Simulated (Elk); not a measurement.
# Optical spectrum of PbF2 (Fluorocronite), level by level

How far do the settings move the optical read-outs of PbF2 (Fluorocronite)? The cell comes from an older database entry, whose edges can differ from later determinations, mostly by under a per cent.

Program: Elk 11.2.3 (patched build). Level of theory: DFT, PBE, all-electron APW+lo, Dirac cores, scalar-relativistic bands, independent-particle optical response without local fields. Results are calculated unless marked as measured.

The database entry behind the starting cell differs from later determinations by our own check (0.1 to 0.3 % short, probably kX units), so it need not match the best structure at ambient conditions.

**1. The structure**

It takes space group Fm-3m (No. 225, cubic). The conventional cell has a = 5.927 Å, b = 5.927 Å, c = 5.927 Å, α = 90.00°, β = 90.00°, γ = 90.00°. Nearest to Pb lie 8 F at 2.57 Å. Nearest to F lie 4 Pb at 2.57 Å. Farther neighbours and most contacts between anions are not listed.

**2. Ground state**

The self-consistent density comes first; it also tells whether there is a gap, which decides the occupations and the need for a Drude term.

This step: DFT, PBE, all-electron APW+lo, Dirac cores, scalar-relativistic bands, ground state (Elk 11.2.3 (patched build)).

Input file elk.in:

```
tasks
  0
  120

xctype
  20

nempty
  14

lorbcnd
  .true.

rgkmax
  7.0

swidth
  0.0018375

maxscl
  100

epsengy
  1e-05

sppath
  './'

avec
  0.000000000000 5.600505726508 5.600505726508
  5.600505726508 0.000000000000 5.600505726508
  5.600505726508 5.600505726508 0.000000000000

atoms
  2
  'Pb.in'
  1
  0.000000000000 0.000000000000 0.000000000000   0.000 0.000 0.000
  'F.in'
  2
  0.750000000000 0.750000000000 0.750000000000   0.000 0.000 0.000
  0.250000000000 0.250000000000 0.250000000000   0.000 0.000 0.000

ngridk
  9 9 9
```

Started as:

```sh
OMP_NUM_THREADS=4 elk
```

Numbers of over 12 decimals in the logs are rounded to 6 here.

The log of the run:

```text
┌─────────────────────────┐
│ Elk code version 11.2.3 │
└─────────────────────────┘

All units are atomic (Hartree, Bohr, etc.)

┌─────────────────────────────────────────────────┐
│ Ground-state run starting from atomic densities │
└─────────────────────────────────────────────────┘

Lattice vectors :
   0.000000000       5.600505727       5.600505727
   5.600505727       0.000000000       5.600505727
   5.600505727       5.600505727       0.000000000

Reciprocal lattice vectors :
 -0.5609480299      0.5609480299      0.5609480299
[...]
muffin-tins (core leakage)
  species : 1 (Pb)
[...]
species : 2 (F)
   atom 1                    :    8.992602002     ( -0.2954233254E-06)
   atom 2                    :    8.992602002     ( -0.2954233254E-06)
 total in muffin-tins        :    98.03665154
 total calculated charge     :    99.99844768
 total charge                :    100.0000000
 error                       :   0.1552324042E-02

┌──────────────────────────────┐
│ Self-consistent loop stopped │
└──────────────────────────────┘

Warning : core states of species 1 leak from the muffin-tin :   0.1159052886E-02

Wrote STATE.OUT
[key lines of the parts left out:]
total energy                :     -21128.539937373
```

Run time: 15 s. Hardware: 4 threads of Arm Neoverse V1, shared host; peak memory 0.12 GiB.

Read-outs, printed or worked out from the files:

```
total energy           : -21129 Ha
Fermi energy           : 2.003 eV
DOS at the Fermi level : 2.00e-9 states/eV/cell
gap on the k-mesh      : 4.462 eV
direct gap on the mesh : 4.642 eV
```

There is a gap, 4.46 eV on this mesh (points off the mesh can give less), so no carriers' term is needed.

**3. Independent particles**

With the density converged, the vertical transitions are summed over the zone.

This step: DFT, PBE, all-electron APW+lo, Dirac cores, scalar-relativistic bands, independent-particle optical response without local fields (Elk 11.2.3 (patched build)).

Edit elk.in of step 2 so:

```diff
@@ -1,4 +1,6 @@
 tasks
-  0
-  120
+  121
+
+optcomp
+  1 1
 
@@ -17,9 +19,7 @@
 swidth
-  0.0018375
+  0.0036749
 
-maxscl
-  100
-
-epsengy
-  1e-05
+wplot
+  400 100 0
+  0.0 0.80849
```

Started as:

```sh
OMP_NUM_THREADS=4 elk
```

The log of the run:

```text
┌─────────────────────────────────┐
│ Elk code version 11.2.3 started │
└─────────────────────────────────┘

Info(readinput): the functional depends on the density's gradient
 muffin-tin radial points multiplied by    2.00000
 (not where nrmtscf is given)

┌────────────────────┐
│ Current task : 121 │
└────────────────────┘

Info(dielectric):
 dielectric tensor written to EPSILON_ij.OUT
 optical conductivity written to SIGMA_ij.OUT
 for components
  i = 1, j = 1

┌──────────────────┐
│ Elk code stopped │
└──────────────────┘
```

Elapsed: 2.5 s, on 4 threads; peak memory 0.04 GiB.

Numbers from this step:

| Item | Value |
| --- | --- |
| electronic dielectric constant ε∞, mean over x, y and z (by symmetry where fewer were run) | 3.624 |
| main peak of Im epsilon, first axis | 5.377 eV |
| centre of weight of the strongest loss peak in the window | 14.23 eV |

The Im ε, E ∥ x has structure finer than the step of the table below, so its rows give means over 0.5 eV, whole bins alone (the curve runs from 0 to 21.9 eV). Peaks (eV: height): 5.39: 6.28, 6.38: 4.09, 6.99: 5.43, 7.81: 6.23, 9.46: 4.38, 11.00: 2.31, 19.53: 1.77.

Values under the direct gap are tails of Lorentzian lines. Im ε, E ∥ x against photon energy; means over each step:

```csv
photon energy (eV),"Im ε, E ∥ x"
0.5,0.00456
1.0,0.00949
1.5,0.0152
2.0,0.0224
2.5,0.0323
3.0,0.0474
3.5,0.0737
4.0,0.134
4.5,0.503
5.0,2.31
5.5,5.24
6.0,2.88
6.5,3.24
7.0,4.93
7.5,4.42
8.0,5.35
8.5,2.85
9.0,2.06
9.5,3.66
10.0,2.07
10.5,1.68
11.0,1.98
11.5,1.27
12.0,0.852
12.5,0.855
13.0,1.42
13.5,1.15
14.0,1.07
14.5,0.494
15.0,0.355
15.5,0.351
16.0,0.610
16.5,1.10
17.0,1.22
17.5,1.35
18.0,1.12
18.5,1.15
19.0,1.25
19.5,1.60
20.0,1.08
20.5,0.659
21.0,0.788
21.5,1.23
```

**4. RPA with local fields**

The induced potential is part of this response.

This step: DFT, PBE, all-electron APW+lo, Dirac cores, scalar-relativistic bands, RPA, optical limit (Elk 11.2.3 (patched build)).

Edit elk.in of step 3 so:

```diff
@@ -1,3 +1,9 @@
 tasks
-  121
+  320
+
+fxctype
+  1
+
+gmaxrf
+  2.2
```

Started as:

```sh
OMP_NUM_THREADS=4 elk
```

The log of the run:

```text
┌─────────────────────────────────┐
│ Elk code version 11.2.3 started │
└─────────────────────────────────┘

Info(readinput): the functional depends on the density's gradient
 muffin-tin radial points multiplied by    2.00000
 (not where nrmtscf is given)

┌────────────────────┐
│ Current task : 320 │
└────────────────────┘

Info(tddftlr):
 Dielectric tensor written to EPSILON_TDDFT_ij.OUT
 Inverse written to EPSINV_TDDFT_ij.OUT
 Macroscopic part written to EPSM_TDDFT_ij.OUT
 for components
  i = 1, j = 1

 Faraday angle parameters Δδ and Δβ written to FARADAY.OUT
 MOKE Kerr angle written to KERR_TDDFT.OUT
 Magnetic linear dichroism (MLD) spectrum written to MLD.OUT

 Note that the q-vector is zero and therefore the head of the
 tensor is a 3 × 3 matrix and the wings are 3 × ngrf matrices

┌──────────────────┐
│ Elk code stopped │
└──────────────────┘
```

Elapsed: 6.6 min, on 4 threads; peak memory 0.14 GiB.

Numbers from this step:

```
electronic dielectric constant ε∞, mean over x, y and z (by symmetry where fewer were run) : 3.147
main peak of Im epsilon, first axis                                                        : 8.089 eV
centre of weight of the strongest loss peak in the window                                  : 11.63 eV
```

The runs together. Im ε against photon energy; read off at these points:

```csv
photon energy (eV),base run,RPA with local fields
0.00,0,-
0.50,0.00455,0.00348
1.00,0.00946,0.00722
1.50,0.0152,0.0115
2.00,0.0223,0.0169
2.50,0.0321,0.0240
3.00,0.0469,0.0344
3.50,0.0726,0.0517
4.00,0.129,0.0871
4.50,0.395,0.230
5.00,2.15,1.14
5.39,6.28,3.86
5.50,5.01,3.77
6.00,2.13,2.00
6.38,4.09,3.56
6.50,2.88,2.59
7.00,5.39,4.61
7.50,4.55,3.45
7.81,6.23,3.60
8.00,5.56,5.61
8.09,5.00,6.29
8.50,2.78,2.72
9.00,1.87,1.71
9.50,4.22,4.02
10.00,1.99,1.97
10.50,1.82,1.61
11.00,2.31,1.26
11.50,1.36,0.880
12.00,0.824,0.551
12.50,0.817,0.462
13.00,1.46,0.697
13.50,1.15,0.776
14.00,1.17,0.782
14.50,0.475,1.16
15.00,0.333,0.350
15.50,0.346,0.305
16.00,0.698,0.550
16.50,1.37,1.07
17.00,1.25,1.02
17.50,1.47,1.20
18.00,1.13,0.954
18.50,1.20,1.04
19.00,1.24,1.04
19.50,1.76,1.36
20.00,1.18,1.14
20.50,0.652,0.588
21.00,0.756,0.554
21.50,1.28,0.699
```

ε∞ goes from 3.62 to 3.15, the main peak, at 5.38 eV before, now lies at 8.09 eV and the centre of weight of the strongest loss peak goes from 14.2 to 11.6 eV, at 24 times the base run's time with the bands' step included (this step alone took 6.6 min, against 2.5 s).

**5. ALDA kernel**

The adiabatic LDA kernel adds short-range exchange and correlation to the response; in crystals it binds no excitons.

This step: DFT, PBE, all-electron APW+lo, Dirac cores, scalar-relativistic bands, linear-response TDDFT with the ALDA kernel, optical limit (Elk 11.2.3 (patched build)).

Edit elk.in of step 4 so:

```diff
@@ -4,3 +4,3 @@
 fxctype
-  1
+  3
```

Started as:

```sh
OMP_NUM_THREADS=4 elk
```

The log of the run:

```text
┌─────────────────────────────────┐
│ Elk code version 11.2.3 started │
└─────────────────────────────────┘

Info(readinput): the functional depends on the density's gradient
 muffin-tin radial points multiplied by    2.00000
 (not where nrmtscf is given)

┌────────────────────┐
│ Current task : 320 │
└────────────────────┘

Info(tddftlr):
 Dielectric tensor written to EPSILON_TDDFT_ij.OUT
 Inverse written to EPSINV_TDDFT_ij.OUT
 Macroscopic part written to EPSM_TDDFT_ij.OUT
 for components
  i = 1, j = 1

 Faraday angle parameters Δδ and Δβ written to FARADAY.OUT
 MOKE Kerr angle written to KERR_TDDFT.OUT
 Magnetic linear dichroism (MLD) spectrum written to MLD.OUT

 Note that the q-vector is zero and therefore the head of the
 tensor is a 3 × 3 matrix and the wings are 3 × ngrf matrices

┌──────────────────┐
│ Elk code stopped │
└──────────────────┘
```

Elapsed: 6.6 min, on 4 threads; peak memory 0.13 GiB.

This step gave:

| Property | Result |
| --- | --- |
| electronic dielectric constant ε∞, mean over x, y and z (by symmetry where fewer were run) | 3.237 |
| main peak of Im epsilon, first axis | 8.075 eV |
| centre of weight of the strongest loss peak in the window | 11.59 eV |

The Im ε has structure finer than the step of the table below, so its rows give means over 0.5 eV, whole bins alone (the curve runs from 0.0550 to 21.9 eV). Peaks (eV: height): RPA with local fields 5.45: 4.07, 6.38: 3.56, 6.99: 4.61, 8.09: 6.31, 9.46: 4.05, 14.41: 1.43, 19.53: 1.37; ALDA kernel 5.45: 4.39, 6.38: 3.69, 6.99: 4.80, 8.09: 6.34, 9.46: 4.20, 14.19: 1.29, 19.53: 1.42.

The runs together. Im ε against photon energy; means over each step:

```csv
photon energy (eV),RPA with local fields,ALDA kernel
0.5,0.00349,0.00367
1.0,0.00725,0.00762
1.5,0.0116,0.0122
2.0,0.0169,0.0178
2.5,0.0241,0.0255
3.0,0.0347,0.0367
3.5,0.0524,0.0558
4.0,0.0899,0.0967
4.5,0.281,0.313
5.0,1.19,1.34
5.5,3.56,3.84
6.0,2.64,2.68
6.5,2.81,2.92
7.0,4.28,4.46
7.5,3.33,3.40
8.0,5.03,5.20
8.5,2.92,2.91
9.0,1.88,1.96
9.5,3.48,3.53
10.0,2.05,1.97
10.5,1.47,1.44
11.0,1.18,1.28
11.5,0.895,0.984
12.0,0.601,0.651
12.5,0.466,0.536
13.0,0.706,0.858
13.5,0.744,0.869
14.0,0.792,1.02
14.5,0.987,0.771
15.0,0.379,0.352
15.5,0.309,0.323
16.0,0.485,0.531
16.5,0.861,0.948
17.0,0.975,1.07
17.5,1.11,1.20
18.0,0.933,0.992
18.5,0.985,1.05
19.0,1.05,1.12
19.5,1.31,1.36
20.0,1.06,1.02
20.5,0.597,0.587
21.0,0.563,0.582
21.5,0.674,0.751
```

Against “RPA with local fields”: ε∞ goes from 3.15 to 3.24, the main peak hardly moves (8.089 to 8.075 eV) and the centre of weight of the strongest loss peak stays at 11.6 eV, at about the same cost with the bands' step included (this step alone took 6.6 min, against 6.6 min).

**6. Runs side by side**

Times include the step that made the bands; memory is that of the last step alone.

Times are for 4 threads of Arm Neoverse V1, shared host. The series side by side:

```csv
no.,run,"main peak of Im epsilon, first axis (eV)","electronic dielectric constant ε∞, mean over x, y and z (by symmetry where fewer were run)",centre of weight of the strongest loss peak in the window (eV),time,memory (GiB)
1,independent particles,5.377,3.624,14.23,17 s,0.04
2,RPA with local fields,8.089,3.147,11.63,6.9 min,0.14
3,ALDA kernel,8.075,3.237,11.59,6.8 min,0.13
```

**7. What came out**

| Property | Result |
| --- | --- |
| electronic dielectric constant ε∞, mean over x, y and z (by symmetry where fewer were run) (independent particles) | 3.62 |
| main peak of Im epsilon, first axis | 5.38 eV |
| centre of weight of the strongest loss peak in the window, first axis | 14.2 eV |

**Reading.** ε∞ moves most in “RPA with local fields” (-13 %) and “ALDA kernel, local fields included” (-11 %). On the mesh the gap is 4.46 eV and the least direct gap 4.64 eV, so on this mesh the band edges lie at different points. In the base spectrum excitons and phonon-assisted transitions are missing, and so are local fields; PBE gaps are as a rule too small, which pulls the onset down and ε∞ up, while the missing spin-orbit coupling works the other way with such heavy atoms. Spin-orbit coupling is left out although heavy atoms are present. The sum runs over mesh points, so small or evenly spaced maxima can still be ripples of the mesh.

[Machine, clock and banner lines and Python warnings are left out of the logs.]

[Logs are printed without paths, hosts, clocks, repeated set-up lines and the standing remarks that a program may print on its own settings, such as how far it seeks lower states.]

[Hosts, paths, dates, database ids (printed as entryN), source tags and the programs' standing remarks are cut or masked in the printed files.]
